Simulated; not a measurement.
# SiC (P6_3mc): F_C, q = +1, part 2 of 2

One charge state (+1) of a substitutional impurity in SiC (P6_3mc), run in a cell of 108 host atoms with 1 C taken out and 1 F put in.

Plane-wave PAW DFT, r2SCAN; relaxation and single points of a defect supercell at fixed charge in a uniform background.

So far: The structure; Geometry, r2SCAN.

### Step 3. Single point on the relaxed structure

Level of this step: plane-wave PAW DFT, r2SCAN; single point of a charged defect supercell on the structure relaxed with r2SCAN; PAW set soft_1.

Defect states can disperse in a cell of this size, so the energy is taken again at a 2×2×2 shifted mesh, on the relaxed structure. This run also reports how far each state near the gap is spread.

The sampling is now a 2×2×2 shifted mesh.

The input, qp1.point/input.yaml:

```yaml
crystal:
  checkpoint: "../qp1.relax.run"
  host: checkpoint
total_charge: 1
basis:
  ecutwfc: 500
  xc_grid: 2
hamiltonian:
  xc: r2scan
  pseudopotentials: { kind: paw, paw: { folder: soft_1 } }
kpoints:
  mp_grid: { grid: [2, 2, 2], shift: [0.5, 0.5, 0.5] }
scf:
  occupations: { method: fermi_dirac, width: 0.01 }
  max_iter: 100
output:
  forces: true
  eigenvalues: true
  charged_corrections:
    epsilon: [7.09, 7.09, 7.35]
    static_epsilon: [10.43, 10.43, 10.95]
    defect_position: [0.555556, 0.444444, 0.541528]
  eigenstates: { localisation: true }
  populations: true
  band_densities: [{ bands: [v1, v1] }, { bands: [c1, c1] }]
  write_density: true
  write_potential: true
  volumetric_format: npy
  elf: true
checkpoint:
  read: "../qp1.relax.run"
  write: "../qp1.point.run"
  compress: false
  write_wavefunctions: false
  write_every: 100000
```

On the command line:

```
$ dft run input.yaml --threads 4 --pin off --max-ram 15073MiB --backend cpu --events-out ev --progress --plain --runs-dir out
```

Numbers of over 12 decimals in the logs are rounded to 6 here.

The log of the run:

```text
[...]
crystal.checkpoint: the structure is that of <dir>, a `relax` run, at its step 13: its result, under r2scan at a charge of 1 e; 108 atoms read, 0 with a starting moment; crystal.structure_sha256 for this input is
[...]
Crystal: 108 atoms, lattice volume = 1116.095 Å³
Basis set: ecut = 500 eV, 28399 PW (Γ), exchange–correlation on 144×144×240 points (8 copies of the dense FFT grid, shifted against one another)
Bands: 325, of which v1, the nominal top of the filled ones, is band 217 counted from 1 (216 counted from 0)
Symmetry: 1 space group operations
[...]
k-points: 4 of 8 (time reversal used)
[...]
SCF iter   7: F=-48696.637739 eV  HF=-48696.637739 eV  |F-HF|=2.55e-9  |Δ(HF+E_count)|=   1.60e-7  Δρ=1.31e-6  dr2=1.67e-8  dr2_τ=1.46e-9  ethr=2.30e-11  ⟨swp⟩=14.5  Hψ=9102  notcnv=0
SCF 1 converged in 7 iterations: F = -48696.637739 eV  dr2 = 1.67e-8
[...]
SCF converged after 7 iterations
Free energy (F): -48696.637739 eV
[...]
Internal energy: -48696.637739 eV  (E = F + TS)
E sigma→0 (E₀):  -48696.637739 eV
Fermi energy:    10.787916 eV
[...]
--- Forces (eV/Å), atoms counted from 1 ---
  atom   1  Si     0.04265612    -0.02685006     0.03310387
  atom   2  Si    -0.06039175     0.01346574     0.03739963
  [... 8 atoms left out ...]
  atom  11  C     -0.01071684    -0.01321344     0.01258866
  [... 35 atoms left out ...]
  atom  47  C      0.01894699     0.06653162     0.01765337
  [... 3 atoms left out ...]
  atom  51  Si    -0.03944641     0.02845752     0.08018623
  [... 1 atom left out ...]
  atom  53  Si     0.09469922     0.05175280     0.03310235
  [... 3 atoms left out ...]
  atom  57  C     -0.02938111     0.01360020    -0.04408825
  [... 1 atom left out ...]
  atom  59  F     -0.17050450     0.10471046    -0.11959333
  [... 29 atoms left out ...]
  atom  89  Si     0.05205104    -0.02591682    -0.07347408
  [... 2 atoms left out ...]
  atom  92  C      0.04115498    -0.03877603    -0.02075491
  [... 8 atoms left out ...]
  atom 101  Si    -0.00020190    -0.10575452     0.03244162
  [... 5 atoms left out ...]
  atom 107  C      0.00354997     0.00530704     0.00717801
  [... 1 atom left out ...]
  max |Σ_I F_I| component: 4.65e-2 eV/Å
[...]
F Makov-Payne    = n/a  (the rows are of the electrons' constant alone; dft place-levels tells what screens the charge)
[...]
--- Band table (eV) ---
[...]
[... further k-points left out ...]
--- Löwdin populations: 108 sites ---
  site symbol       q [e]
     0     Si      2.9251
     1     Si      2.9230
  [... 8 atoms left out ...]
    10      C      4.9553
  [... 35 atoms left out ...]
    46      C      4.9601
  [... 3 atoms left out ...]
    50     Si      3.2324
  [... 1 atom left out ...]
    52     Si      2.7813
  [... 3 atoms left out ...]
    56      C      4.9269
  [... 1 atom left out ...]
    58      F      7.4099
  [... 29 atoms left out ...]
    88     Si      3.2610
  [... 2 atoms left out ...]
    91      C      4.9352
  [... 8 atoms left out ...]
   100     Si      2.7818
  [... 5 atoms left out ...]
   106      C      4.9552
  [... 1 atom left out ...]
  spilling = 0.010136 (of n_electrons = 434.000000)
--- Band densities, each state counted as filled ---
  window                                       electrons  max residual (eV)  cut levels
  bands: [v1, v1]                               2.000000             2.0e-9           0
  bands: [c1, c1]                               2.000000             4.9e-4           0
```

Wall time 4.1 min (4 threads of Arm Neoverse V1, shared host); peak memory 8.1 GiB.

The column dr2 measures how far the density is from self-consistency, as an energy; F and HF (Harris–Foulkes) agree once it is small.

Under r2SCAN at a 2×2×2 shifted mesh the largest force component on this structure is 0.17 eV/Å, so it isn't at rest in these settings.

From eigenstates.tsv, first k-point; energies on the run's zero. The participation number counts the atoms that a state is spread over, of 108; bands count from 0.

| spin | band | energy (eV) | occupation | participation | largest share on | share |
| --- | --- | --- | --- | --- | --- | --- |
| both | 211 | 8.724 | 2.00 | 65.9 | C94 | 0.03 |
| both | 212 | 8.834 | 2.00 | 71.4 | C10 | 0.03 |
| both | 213 | 8.911 | 2.00 | 70.4 | C24 | 0.03 |
| both | 214 | 8.993 | 2.00 | 63.1 | C55 | 0.03 |
| both | 215 | 9.144 | 2.00 | 68.2 | C24 | 0.03 |
| both | 216 | 9.839 | 2.00 | 10.7 | Si89 | 0.20 |
| both | 217 | 12.210 | 0.00 | 85.0 | Si101 | 0.03 |
| both | 218 | 12.290 | 0.00 | 84.1 | Si51 | 0.03 |
| both | 219 | 12.460 | 0.00 | 69.4 | Si53 | 0.05 |
| both | 220 | 12.558 | 0.00 | 66.4 | Si89 | 0.05 |
| both | 221 | 12.619 | 0.00 | 56.6 | Si53 | 0.05 |

Under r2SCAN at the first k-point of a 2×2×2 shifted mesh, the highest filled state is spread over 11 of 108 atoms, and the lowest empty one, 2.37 eV above it, is spread over 85 of 108 atoms.

Valence electrons by atom (Löwdin), nearest atoms first, with the excess over far atoms of the same element, which can also hold differences between inequivalent host sites (the log counts sites from 0):

| atom | distance from the centre (Å) | electrons | excess |
| --- | --- | --- | --- |
| F59 | 0.83 | 7.410 | - |
| Si89 | 1.88 | 3.261 | 0.325 |
| Si51 | 1.94 | 3.232 | 0.297 |
| Si53 | 2.16 | 2.781 | -0.154 |
| Si101 | 2.17 | 2.782 | -0.154 |
| C57 | 2.95 | 4.927 | -0.045 |
| C92 | 2.96 | 4.935 | -0.037 |
| C11 | 3.04 | 4.955 | -0.017 |

Smooth density of the highest filled band in the ac plane at fractional y = 0.444, through the centre, with atoms of Si and C and F within 0.45 Å of it.

Ten steps, logarithmic in the rise over the least value, from '_' (0.00 Å⁻³) to '@' (0.15 Å⁻³), each cell a mean:
```
____________________________________________________
____________________________________________________
____________________________________________________
____________________________________________________
__________________________........______....________
________________......__..::======::..__......______
________________________::==++****++==::____________
________________..........--========--::....________
________________..____..==**%%%%%%##++--__..::..____
--..__..::::__........::==##%%@@@@@@%%++..--==::::--
**==..--++++--==--::::..==++++##@@@@%%**::**%%**####
**==::::====----------::##@@##==##%%%%++::**##++**##
==::..__....____..::----::--::::++++++::..----....--
____________________....________....________________
____________________________..::----::______________
________________________......::----..__....________
________________________________..__________________
____________________________....____________......__
__________________________..::::..________..::..____
____________________________..________________....__
____________________________________________________
____________________________________________________
____________________________________________________
____________________________________________________
```
Columns run along a (9.2 Å), rows up along c (15.1 Å). Atoms in or near the plane, at fractional coordinates: Si at (0.22, 0.33), Si at (0.23, 0.67), C at (0.22, 0.21), C at (0.22, 0.54), Si at (0.55, 0.33), Si at (0.57, 0.67), C at (0.56, 0.21), F at (0.51, 0.51), Si at (0.89, 0.33), Si at (0.90, 0.67), C at (0.89, 0.21), C at (0.89, 0.54).

Smooth density of the lowest empty band in the ac plane at fractional y = 0.444, through the centre, with atoms of Si and C and F within 0.45 Å of it.

Ten steps, logarithmic in the rise over the least value, from '_' (0.00 × 1e-2 Å⁻³) to '@' (1.39 × 1e-2 Å⁻³), each cell a mean:
```
==--....::::----==----========----::::--==++++++++++
----::::::::::::::----====----------==============--
::----::....____..::----::........--====--::::......
--::----------------::--======------------==++++++==
++--..--++++****++==--++**##****++==----++**########
**--::==++**####**==--**########**==::::++##%%%%%%##
==::--==**##%%##**==--**##%%%%##++==----==**%%%%%%##
++++++++====++****++--==++****++****++==----++++++++
##****++==--==++**********####%%@@@@%%##**++==++**##
++++++==------==++**##****####%%@@@@%%##++==**##**++
++++**%%@@%%**++**####**==++++**##%%%%##==##@@@@@@%%
##%%@@@@@@@@##****####==**%%##==**%%%%####%%@@@@@@%%
##%%%%##**==::--==****==--==::::++**####****++==--++
++****++--::::--==++++==----::..::--==++++++====--==
::::::::::------------==++++==--::....::::--====--::
++======------====--++##%%##++==------======----==++
++========::::======++**##++----====++++**++--..--==
::--------============----==++++========----==++++--
....::::==**##**++--::::++##%%++--------..==######==
==++==--::::====::::====++++--======--::..::--------
******==::......--==++++==::..--======--::......::==
++++==--..____..::--==--::..__..::::--::::..__..::--
::----::________..::::....________::----..__........
==--::....::::--==------------::::::::::--======++==
```
Columns run along a (9.2 Å), rows up along c (15.1 Å). Atoms in or near the plane, at fractional coordinates: Si at (0.22, 0.33), Si at (0.23, 0.67), C at (0.22, 0.21), C at (0.22, 0.54), Si at (0.55, 0.33), Si at (0.57, 0.67), C at (0.56, 0.21), F at (0.51, 0.51), Si at (0.89, 0.33), Si at (0.90, 0.67), C at (0.89, 0.21), C at (0.89, 0.54).

Valence density in the ac plane at fractional y = 0.444, through the centre, with atoms of Si and C and F within 0.45 Å of it. It is the smooth field of the valence electrons, not physical close to the nuclei.

Values in e/Å³, 13 rows by 16 columns, each cell a mean:
```
0.3 0.3 0.1 0.1 0.1 0.2 0.3 0.2 0.1 0.1 0.2 0.3 0.2 0.1 0.1 0.1
0.5 0.6 0.3 0.1 0.1 0.4 0.6 0.4 0.1 0.1 0.3 0.6 0.5 0.2 0.1 0.2
0.3 0.3 0.2 0.1 0.1 0.3 0.4 0.2 0.1 0.1 0.2 0.3 0.3 0.1 0.1 0.1
0.4 0.4 0.4 0.2 0.3 0.4 0.4 0.4 0.3 0.2 0.4 0.4 0.4 0.3 0.2 0.3
0.3 0.3 0.4 0.3 0.3 0.3 0.3 0.3 0.3 0.2 0.4 0.3 0.3 0.3 0.3 0.3
0.3 0.2 0.8 1.4 1.0 0.3 0.2 0.6 0.7 0.3 0.2 0.2 0.3 1.0 1.4 0.9
0.3 0.3 0.6 0.9 0.7 0.4 0.5 2.5 2.7 0.4 0.2 0.2 0.3 0.6 0.8 0.6
0.3 0.3 0.2 0.2 0.2 0.3 0.3 0.2 0.2 0.2 0.3 0.4 0.3 0.2 0.2 0.2
0.4 0.4 0.4 0.2 0.3 0.4 0.4 0.4 0.2 0.3 0.4 0.4 0.4 0.3 0.2 0.4
0.2 0.2 0.5 1.0 0.7 0.2 0.1 0.3 0.9 0.9 0.4 0.1 0.2 0.7 1.1 0.5
0.3 0.3 0.8 1.3 1.1 0.5 0.3 0.6 1.2 1.2 0.7 0.3 0.4 1.1 1.3 0.9
0.2 0.3 0.2 0.1 0.1 0.2 0.3 0.2 0.1 0.1 0.2 0.3 0.2 0.1 0.1 0.2
0.6 0.7 0.3 0.1 0.1 0.5 0.7 0.4 0.1 0.1 0.3 0.7 0.5 0.2 0.1 0.2
```
Columns run along a (9.2 Å), rows up along c (15.1 Å). Atoms in or near the plane, at fractional coordinates: Si at (0.22, 0.33), Si at (0.23, 0.67), C at (0.22, 0.21), C at (0.22, 0.54), Si at (0.55, 0.33), Si at (0.57, 0.67), C at (0.56, 0.21), F at (0.51, 0.51), Si at (0.89, 0.33), Si at (0.90, 0.67), C at (0.89, 0.21), C at (0.89, 0.54).

From the caveats of place-levels on the r2SCAN run of this state at a 2×2×2 shifted mesh, each cut to its opening words:

- charge +1: it parts from the run at its places by a charge that spreads by about 3.2 Å along one vector (1.4 Å or more is wide), by its potential at epsilon [7.09, 7.09, [...]
- charge +1: its sublattices stand up to 0.0355 Å off the host's, which by the two runs' forces adds about +0.02 eV to its energy against the host's, and moves the band [...]

### Step 4. Outcome

```
charge                                                                 : +1
total moment                                                           : none, the run has no spin polarisation
energy gained in the first finished relaxation of this state as set up : 6.55 eV, from the randomly displaced start
largest displacement from the ideal sites                              : 0.83 Å
neighbours of F59                                                      : Si 1.79, Si 1.79, Si 2.52, Si 2.55, C 2.59, C 2.59, C 2.65, C 2.65 Å
move of F59 off its site                                               : 0.83 Å
highest filled state at the first k-point                              : spread over 11 of 108 atoms
lowest empty state at the first k-point                                : 2.37 eV above it, spread over 85 of 108 atoms
```

What this shows: At charge +1 the cell relaxes by 6.55 eV from its start (a figure that depends in part on that start) in its first finished relaxation; after the last one (r2SCAN) atoms stand up to 0.83 Å from the ideal sites; at the first k-point the highest filled state is spread over 11 of 108 atoms and the lowest empty one lies 2.37 eV above it. place-levels (r2SCAN) holds charge +1 at 0 μB, and puts (+2/+1) at 0.83 eV and (+1/0) at 2.33 eV above the valence top, with a gap of 2.37 eV. The energy fell by 6.553 eV from the randomly displaced start; against the sites as typed, F59 ends farthest off, by 0.83 Å, once the mean shift is taken out. F59 ends 0.83 Å from where it was put, so the defect's name tells the start alone. Against a neutral run at the same places, place-levels reads the difference in charge as wide (3.21 Å where it is widest against the cell, wide from 1.39 Å); the carrier so read can be that of either run. Limits: r2SCAN makes the gap too small and tends to spread out bound carriers; force components of up to 0.17 eV/Å remain in a run at the final settings.

[Logs are printed without paths, hosts, clocks, repeated set-up lines and the standing remarks that a program may print on its own settings, such as how far it seeks lower states.]

[Hosts, paths, dates, database ids (printed as entryN), source tags and the programs' standing remarks are cut or masked in the printed files.]

[A defect's name tells the site on which it was built; relaxed atoms can leave that site.]

[For some hosts the program warned that the k-mesh of the response run may be too coarse for force constants and the static dielectric constant; such warnings are not shown here.]
